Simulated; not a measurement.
# Zn_Mg in MgO (Fm-3m), charge −1, part 2 of 2

Wanted: the geometry of Zn_Mg at charge −1 in MgO (Fm-3m), and the states that it brings. We take a cell of 54 host atoms with 1 Mg taken out and 1 Zn put in.

Plane-wave PAW DFT, r2SCAN; relaxation and single points of a defect supercell at fixed charge in a uniform background.

So far: The structure; Relaxing the atoms, r2SCAN.

## (3) Levels and charges at this geometry

Level of this step: plane-wave PAW DFT, r2SCAN; single point of a charged defect supercell on the structure relaxed with r2SCAN; PAW set soft_1.

Defect states can disperse in a cell of this size, so the energy is taken again at a 2×2×2 shifted mesh, on the relaxed structure. This run also reports how far each state near the gap is spread, and the spin density at the nuclei.

The sampling is now a 2×2×2 shifted mesh.

qm1_M1.point/input.yaml reads:

```yaml
crystal:
  checkpoint: "../qm1_M1.relax.run"
  host: checkpoint
total_charge: -1
basis:
  ecutwfc: 500
  xc_grid: 2
hamiltonian:
  xc: r2scan
  pseudopotentials: { kind: paw, paw: { folder: soft_1 } }
kpoints:
  mp_grid: { grid: [2, 2, 2], shift: [0.5, 0.5, 0.5] }
magnetization:
  spin_polarized: true
  initial_magnetization: 1
  spin_locking: { lock_magnetization: hard }
scf:
  occupations: { method: fermi_dirac, width: 0.01 }
  max_iter: 100
output:
  forces: true
  eigenvalues: true
  charged_corrections:
    epsilon: 3.24
    static_epsilon: 10.37
    defect_position: [0.666667, 0.666667, 0.333333]
  eigenstates: { localisation: true }
  populations: true
  efg: {}
  band_densities: [{ bands: [v1, v1] }, { bands: [c1, c1] }]
  write_density: true
  write_potential: true
  volumetric_format: npy
  elf: true
checkpoint:
  read: "../qm1_M1.relax.run"
  write: "../qm1_M1.point.run"
  compress: false
  write_wavefunctions: false
  write_every: 100000
```

Command:

```
$ dft run input.yaml --threads 4 --pin off --max-ram 7536MiB --backend cpu --events-out ev --progress --plain --runs-dir out
```

Numbers of over 12 decimals in the logs are rounded to 6 here.

The program printed:

```text
[...]
crystal.checkpoint: the structure is that of <dir>, a `relax` run, at its step 5: its result, under r2scan at a charge of -1 e; 54 atoms read, 0 with a starting moment; crystal.structure_sha256 for this input is
[...]
Crystal: 54 atoms, lattice volume = 502.776 Å³
Basis set: ecut = 500 eV, 12675 PW (Γ), exchange–correlation on 144×144×144 points (8 copies of the dense FFT grid, shifted against one another)
Bands: 272, of which v1, the nominal top of the filled ones, is band 218 counted from 1 (217 counted from 0)
Symmetry: 1 space group operations
[...]
k-points: 4 of 8 (time reversal used)
[...]
Stability of the state it starts from, as read at its close in the collinear treatment: not read, because the mixer in use, unlike msr1, does not test its closes by its own steps (another_mixer); its run was given moments
Starting moments: Σ|m| = 1 μB on 54 of 54 sites; this step starts from the density that it was given
[...]
SCF iter  12: F=-68837.067425 eV  HF=-68837.067425 eV  |F-HF|=4.09e-9  |Δ(HF+E_count)|=    0.00e0  Δρ=8.66e-7 (↑8.66e-7 ↓5.55e-7)  dr2=6.42e-9  dr2_τ=6.30e-11  dr2_m=2.10e-10  M=1.000 μB ∫|m|=1.047 μB  ethr=5.82e-12  ⟨swp⟩=6.5  Hψ=9982  notcnv=0
SCF 1 converged in 12 iterations: F = -68837.067425 eV  dr2 = 6.42e-9
[...]
this state was not tested for a lower state beside it, because the mixer in use, unlike msr1, does not test its closes by its own steps (another_mixer; see scf.mixing.algorithm and scf.lower_state_search)
SCF converged after 12 iterations
Magnetization: 1.0000 μB (218.0000 up, 217.0000 down)
Absolute magnetization: 1.0539 μB (∫|ρ↑−ρ↓|, with the PAW one-centre terms)
[...]
Per-site moments (μB) at R_I (Å): [(0.00400329, 0.843357), (0.00762903, 0.866984), (0.00206803, 0.867029), [... 51 left out ...]
Free energy (F): -68837.067425 eV
[...]
Internal energy: -68837.067425 eV  (E = F + TS)
E sigma→0 (E₀):  -68837.067425 eV
Fermi energy:    13.918559 (↑ 14.634507, ↓ 10.851533) eV
[...]
--- Forces (eV/Å), atoms counted from 1 ---
  atom   1  Mg     0.01083116     0.00663395    -0.08396060
  atom   2  O     -0.00874087    -0.01197743     0.00939849
  [... 6 atoms left out ...]
  atom   9  Mg     0.11129716    -0.11555202     0.00240913
  [... 3 atoms left out ...]
  atom  13  Mg     0.11383048    -0.00233975    -0.11153961
  [... 1 atom left out ...]
  atom  15  Mg     0.01146522    -0.10620601    -0.10451189
  [... 12 atoms left out ...]
  atom  28  O      0.01919251     0.02183919    -0.51081796
  [... 3 atoms left out ...]
  atom  32  O      0.01885873    -0.51004705     0.01861095
  [... 1 atom left out ...]
  atom  34  O      0.51247259    -0.01754675    -0.02000952
  [... 9 atoms left out ...]
  atom  44  O     -0.51125826     0.01870569     0.01770451
  [... 1 atom left out ...]
  atom  46  O     -0.02066518     0.51210679    -0.01567278
  [... 3 atoms left out ...]
  atom  50  O     -0.01901144    -0.01938406     0.50528049
  atom  51  Zn    -0.00245452    -0.00181705     0.00194729
  [... 3 atoms left out ...]
  max |Σ_I F_I| component: 3.99e-2 eV/Å
--- PAW observables at the nuclei: V_zz in 10²¹ V/m², potentials from the cell's mean, atoms counted from 1 ---
  [... 16 lines on atoms farther from the defect left out ...]
  atom   9  Mg V_zz =    -0.152816   η = 0.0314   by run symmetry: allowed
            electrostatic potential = -1105.705942 V   contact ρ = 7811.766364 e/Å³   contact ρ_s (e/Å³): all electrons +0.254285, valence +0.248101
  [... 6 lines on atoms farther from the defect left out ...]
  atom  13  Mg V_zz =    -0.152964   η = 0.0491   by run symmetry: allowed
[...]
atom  15  Mg V_zz =    -0.169001   η = 0.0949   by run symmetry: allowed
[...]
atom  28  O  V_zz =    +0.571941   η = 0.0182   by run symmetry: allowed
[...]
atom  32  O  V_zz =    +0.570144   η = 0.0138   by run symmetry: allowed
[...]
atom  34  O  V_zz =    +0.575279   η = 0.0078   by run symmetry: allowed
[...]
atom  44  O  V_zz =    +0.571000   η = 0.0133   by run symmetry: allowed
[...]
atom  46  O  V_zz =    +0.573687   η = 0.0112   by run symmetry: allowed
[...]
atom  50  O  V_zz =    +0.566131   η = 0.0120   by run symmetry: allowed
[...]
atom  51  Zn V_zz =    -0.020782   η = 0.3979   by run symmetry: allowed
[...]
--- Charged-cell corrections in eV (Makov–Payne, q = -1.000 e, ε = 3.240 of the electrons, 10.370 with the ions) ---
[...]
E_corr1          = +0.807157  (monopole, q²α_M/2εL)
  F Makov-Payne    = n/a  (the rows are of the electrons' constant alone; dft place-levels tells what screens the charge)
[...]
--- Band table (eV; the first three rows and the last of 8) ---
[...]
[... further k-points left out ...]
--- Löwdin populations: 54 sites ---
  site symbol       q [e]    m [muB]
     0     Mg      8.4489     0.0118
     1      O      7.4345     0.0091
  [... 6 atoms left out ...]
     8     Mg      8.4554     0.0163
  [... 3 atoms left out ...]
    12     Mg      8.4554     0.0163
  [... 1 atom left out ...]
    14     Mg      8.4567     0.0179
  [... 12 atoms left out ...]
    27      O      7.4239     0.0353
  [... 3 atoms left out ...]
    31      O      7.4239     0.0353
  [... 1 atom left out ...]
    33      O      7.4238     0.0354
  [... 9 atoms left out ...]
    43      O      7.4239     0.0354
  [... 1 atom left out ...]
    45      O      7.4239     0.0354
  [... 3 atoms left out ...]
    49      O      7.4239     0.0354
    50     Zn     10.7927     0.2604
  [... 3 atoms left out ...]
  spilling = 0.008739 (of n_electrons = 435.000000)
--- Band densities, each state counted as filled ---
  window                                       electrons  max residual (eV)  cut levels
  bands: [v1, v1]                    1.000000 + 1.000000             2.6e-4           0
  bands: [c1, c1]                    1.000000 + 1.000000             2.9e-4           0
```

The job ended after 3.2 min (4 threads of Intel Xeon Platinum 8259CL at 2.50GHz (Skylake/Cascade Lake), shared host; peak memory 4 GiB; 12 min of CPU time).

Under r2SCAN at a 2×2×2 shifted mesh the largest force component on this structure is 0.51 eV/Å, so it isn't at rest in these settings.

From eigenstates.tsv, first k-point; energies on the run's zero. The participation number counts the atoms that a state is spread over, of 54; bands count from 0.

```
spin  band  energy (eV)  occupation  participation  largest share on  share
down   211        7.380        1.00           28.4               O20   0.06
down   212        7.380        1.00           28.4               O16   0.05
down   213        7.695        1.00           28.6               O28   0.05
down   214        7.695        1.00           28.6               O44   0.05
down   215        8.027        1.00            8.1              Zn51   0.18
down   216        8.028        1.00            8.1               O44   0.19
down   217       13.651        0.00           43.1              Zn51   0.08
down   218       15.390        0.00           20.0              Zn51   0.18
down   219       16.043        0.00           41.0              Zn51   0.08
down   220       16.484        0.00           47.7              Zn51   0.04
down   221       16.484        0.00           47.7              Zn51   0.04
  up   212        7.351        1.00           28.5               O16   0.05
  up   213        7.657        1.00           29.4               O28   0.05
  up   214        7.657        1.00           29.4               O34   0.05
  up   215        7.933        1.00            8.5              Zn51   0.17
  up   216        7.934        1.00            8.5               O44   0.18
  up   217       13.468        1.00           32.3              Zn51   0.12
  up   218       15.118        0.00           18.2              Zn51   0.19
  up   219       15.927        0.00           44.2              Zn51   0.06
  up   220       16.366        0.00           40.8              Zn51   0.06
  up   221       16.366        0.00           40.8              Zn51   0.06
  up   222       16.402        0.00           49.4              Zn51   0.05
```

Löwdin populations of the atoms near the centre, and their excess over far atoms of the same element, which can also hold differences between inequivalent host sites (the log counts sites from 0):

```
atom  distance from the centre (Å)  electrons  excess
Zn51                          0.01     10.793       -
 O46                          2.17      7.424  -0.011
 O44                          2.17      7.424  -0.011
 O50                          2.17      7.424  -0.011
 O28                          2.17      7.424  -0.011
 O34                          2.17      7.424  -0.011
 O32                          2.18      7.424  -0.011
 Mg9                          2.96      8.455   0.008
```

The largest moments in the atoms' spheres: Zn51 0.09, O50 0.04, O46 0.04, O44 0.04, O34 0.04, O28 0.04 μB.

Contact couplings A = (2/3) μ0 ge μB gN μN ρs / (2S h), for each element's most abundant magnetic isotope:

```
atom  isotope  distance from the centre (Å)  contact spin density (e/Å³)  A (MHz)
Zn51     67Zn                          0.01                         22.7    942.5
 O46      17O                          2.17                         1.76   -157.8
 O44      17O                          2.17                         1.76   -157.7
 O34      17O                          2.17                         1.76   -157.7
 O50      17O                          2.17                         1.76   -157.7
 O28      17O                          2.17                         1.75   -157.6
 O32      17O                          2.18                         1.75   -157.6
 O52      17O                          3.64                        0.483    -43.4
 O26      17O                          3.65                        0.482    -43.3
 O48      17O                          4.70                        0.438    -39.3
```

Spin density in the ac plane at fractional y = 0.667, through the centre, with atoms of Mg and Zn within 0.45 Å of it.

Values in units of 1e-2 e/Å³, 13 rows by 16 columns, each cell a mean:
```
 0.0  0.0  0.1  0.1  0.1  0.0  0.0  0.1  0.1  0.1  0.1  0.1  0.1  0.1  0.1  0.1
 0.1  0.1  0.1  0.0  0.1  0.1  0.1  0.1  0.1  0.1  0.1  0.1  0.1  0.1  0.1  0.1
 0.1  0.0  0.1  0.1  0.1  0.1  0.1  0.1  0.1  0.1  0.1  0.1  0.1  0.1  0.1  0.1
 0.0  0.1  0.1  0.1  0.0  0.1  0.1  0.1  0.1  0.1  0.1  0.1  0.1  0.1  0.1  0.0
 0.0  0.1  0.1  0.1  0.1  0.1  0.1  0.1  0.1  0.1  0.1  0.1  0.1  0.1  0.1  0.1
 0.1  0.1  0.1  0.1  0.1  0.1  0.1  0.3  0.3  0.3  0.3  0.2  0.1  0.1  0.1  0.1
 0.1  0.1  0.1  0.1  0.1  0.1  0.1  0.5  1.4  1.9  1.7  0.7  0.2  0.1  0.1  0.1
 0.1  0.1  0.1  0.1  0.1  0.1  0.2  0.5  2.2  2.9  1.7  2.6  1.1  0.3  0.1  0.1
 0.1  0.1  0.1  0.1  0.1  0.1  0.1  0.4  1.7  2.5 -1.6 -0.2  2.8  1.0  0.2  0.1
 0.1  0.1  0.1  0.1  0.1  0.1  0.1  0.2  0.4  1.8  2.4  1.6  3.2  1.5  0.3  0.1
 0.1  0.1  0.1  0.1  0.1  0.1  0.1  0.1  0.1  0.3  1.1  2.0  1.9  1.1  0.3  0.1
 0.1  0.1  0.1  0.1  0.1  0.1  0.1  0.1  0.1  0.1  0.2  0.3  0.3  0.3  0.2  0.1
 0.1  0.1  0.1  0.1  0.0  0.1  0.1  0.1  0.1  0.1  0.1  0.1  0.1  0.1  0.1  0.1
```
Columns run along a (8.9 Å), rows up along c (8.9 Å). Atoms in or near the plane, at fractional coordinates: Mg at (0.00, 0.00), Mg at (0.00, 0.33), Mg at (0.00, 0.67), Mg at (0.33, 0.00), Mg at (0.33, 0.33), Mg at (0.33, 0.67), Mg at (0.67, 0.00), Zn at (0.67, 0.33), Mg at (0.67, 0.67).

Valence density in the ac plane at fractional y = 0.667, through the centre, with atoms of Mg and Zn within 0.45 Å of it. It is the smooth field of the valence electrons, not physical close to the nuclei.

Ten steps, logarithmic in the rise over the least value, from '_' (0 e/Å³) to '@' (32 e/Å³), each cell a mean:
```
%%##::________++%%%%==________--##%%**________..**
====..__________--==::__________::==--__________..
__________________________________________________
__________________________________________________
__________________________________________________
______________::..____________::::____________..::
**::________--****--________..**##++__________==##
@@**..______--##@@##::________**@@%%==________==%%
%%##--________++%%%%==________--##%%**________..**
====..__________--++::__________::==--__________..
__________________________________________________
__________________________________________________
__________________________________________________
____________..::..__________..--::..__________..::
**::________--**##--________::**##++::________==##
@@**..______::##@@##::______::**@@@@++..______++%%
%%##::________++%%%%==________--##%%**::______..**
====..__________--==::________..--====::________..
__________________________________......__________
__________________________________________________
__________________________________________________
____________..::..____________::::____________..::
**::________--**##--________..**##++..________==##
@@**..______--##@@##::________**@@%%==________++%%
```
Columns run along a (8.9 Å), rows up along c (8.9 Å). Atoms in or near the plane, at fractional coordinates: Mg at (0.00, 0.00), Mg at (0.00, 0.33), Mg at (0.00, 0.67), Mg at (0.33, 0.00), Mg at (0.33, 0.33), Mg at (0.33, 0.67), Mg at (0.67, 0.00), Zn at (0.67, 0.33), Mg at (0.67, 0.67).

ELF in the ac plane at fractional y = 0.667, through the centre, with atoms of Mg and Zn within 0.45 Å of it. It is the smooth field of the valence electrons, not physical close to the nuclei.

Values, 13 rows by 16 columns, each cell a mean:
```
0.25 0.18 0.09 0.15 0.12 0.23 0.26 0.06 0.15 0.10 0.20 0.28 0.09 0.12 0.12 0.16
0.06 0.07 0.09 0.24 0.18 0.06 0.08 0.06 0.19 0.24 0.08 0.07 0.06 0.13 0.26 0.12
0.08 0.25 0.19 0.07 0.07 0.06 0.19 0.24 0.09 0.07 0.06 0.13 0.26 0.13 0.07 0.07
0.20 0.11 0.17 0.06 0.25 0.22 0.12 0.16 0.09 0.17 0.25 0.15 0.14 0.14 0.09 0.27
0.23 0.18 0.07 0.09 0.17 0.21 0.26 0.06 0.09 0.10 0.22 0.27 0.09 0.09 0.08 0.22
0.12 0.08 0.09 0.25 0.14 0.10 0.12 0.05 0.17 0.16 0.08 0.13 0.05 0.15 0.25 0.10
0.09 0.20 0.13 0.11 0.11 0.07 0.15 0.14 0.12 0.14 0.11 0.11 0.16 0.10 0.12 0.09
0.13 0.17 0.22 0.06 0.18 0.17 0.11 0.17 0.13 0.12 0.08 0.12 0.16 0.13 0.07 0.21
0.21 0.14 0.07 0.06 0.23 0.18 0.22 0.06 0.11 0.11 0.01 0.03 0.13 0.10 0.08 0.25
0.21 0.13 0.10 0.22 0.11 0.18 0.19 0.06 0.16 0.14 0.11 0.07 0.13 0.13 0.15 0.11
0.07 0.12 0.10 0.18 0.17 0.07 0.11 0.10 0.12 0.16 0.10 0.13 0.13 0.11 0.16 0.11
0.08 0.22 0.22 0.06 0.10 0.09 0.16 0.26 0.09 0.07 0.11 0.09 0.20 0.13 0.05 0.12
0.22 0.10 0.11 0.06 0.26 0.21 0.16 0.10 0.07 0.18 0.23 0.21 0.08 0.09 0.09 0.27
```
Columns run along a (8.9 Å), rows up along c (8.9 Å). Atoms in or near the plane, at fractional coordinates: Mg at (0.00, 0.00), Mg at (0.00, 0.33), Mg at (0.00, 0.67), Mg at (0.33, 0.00), Mg at (0.33, 0.33), Mg at (0.33, 0.67), Mg at (0.67, 0.00), Zn at (0.67, 0.33), Mg at (0.67, 0.67).

From the caveats of place-levels on the r2SCAN run of this state at a 2×2×2 shifted mesh, each cut to its opening words:

- charge −1 (1 μB): it parts from the run at its places by a charge that spreads by about 1.6 Å along one vector (1.3 Å or more is wide), by its potential at epsilon 3.24, taken [...]
- charge −1 (1 μB): a band-filling correction moves a carrier to the host's band edge, which changes its energy by -0.806 eV
- charge −1 (1 μB): its alignment with the host at atomic sites is doubtful: the cell is too small to show whether the defect's potential has decayed: take a larger one
- charge −1 (1 μB): the host's ions (past the first shell or, of a walk that freed a part, those that it held) aren't shown at rest: they stand up to 0.009 Å off their sites, 0.13 [...]
- charge −1 (1 μB): its moments are held at its close (magnetization.spin_locking), by a field of 0.267 eV a Bohr magneton, and its energy and levels are of the state that this [...]
- charge −1 (1 μB): flagged: stability check not made

## (4) Summary of results

* charge: −1
* total moment: 1.00 μB, locked in the input
* energy gained in the first finished relaxation of this state as set up: 0.90 eV, from the randomly displaced start
* largest displacement from the ideal sites: 0.07 Å
* neighbours of Zn51: O 2.17, O 2.17, O 2.17, O 2.17, O 2.17, O 2.17 Å
* move of Zn51 off its site: 0.00 Å
* states at the filling edge: highest filled above lowest empty

What this shows: At charge −1 the cell relaxes by 0.90 eV from its start (a figure that depends in part on that start) in its first finished relaxation; after the last one (r2SCAN) atoms stand up to 0.07 Å from the ideal sites. place-levels (r2SCAN) holds charge −1 at 1 μB, and puts (0/−1) at 5.75 eV (with band filling) above the valence top, with a gap of 5.68 eV. The energy fell by 0.902 eV from the randomly displaced start; against the sites as typed, O50 ends farthest off, by 0.07 Å, once the mean shift is taken out. Against a neutral run at the same places, place-levels reads the difference in charge as wide (1.57 Å where it is widest against the cell, wide from 1.26 Å); the carrier so read can be that of either run. Under r2SCAN at a 2×2×2 shifted mesh, the highest filled level lies above the lowest empty one, over k-points or spin channels, under a smearing of 0.01 eV. Under r2SCAN at a 2×2×2 shifted mesh, the place-levels run that reads this state adds a band-filling term of -0.81 eV, which it does where it finds carriers beyond a band edge of the host. Under r2SCAN the spin or a carrier reads as spread out; as far as it is, those hyperfine couplings shrink as the cell grows and aren't those of a centre alone. Limits: the images are only 8.9 Å apart; r2SCAN makes the gap too small and tends to spread out bound carriers; force components of up to 0.51 eV/Å remain in a run at the final settings.

[Logs are printed without paths, hosts, clocks, repeated set-up lines and the standing remarks that a program may print on its own settings, such as how far it seeks lower states.]

[Hosts, paths, dates, database ids (printed as entryN), source tags and the programs' standing remarks are cut or masked in the printed files.]

[A defect's name tells the site on which it was built; relaxed atoms can leave that site.]

[For some hosts the program warned that the k-mesh of the response run may be too coarse for force constants and the static dielectric constant; such warnings are not shown here.]
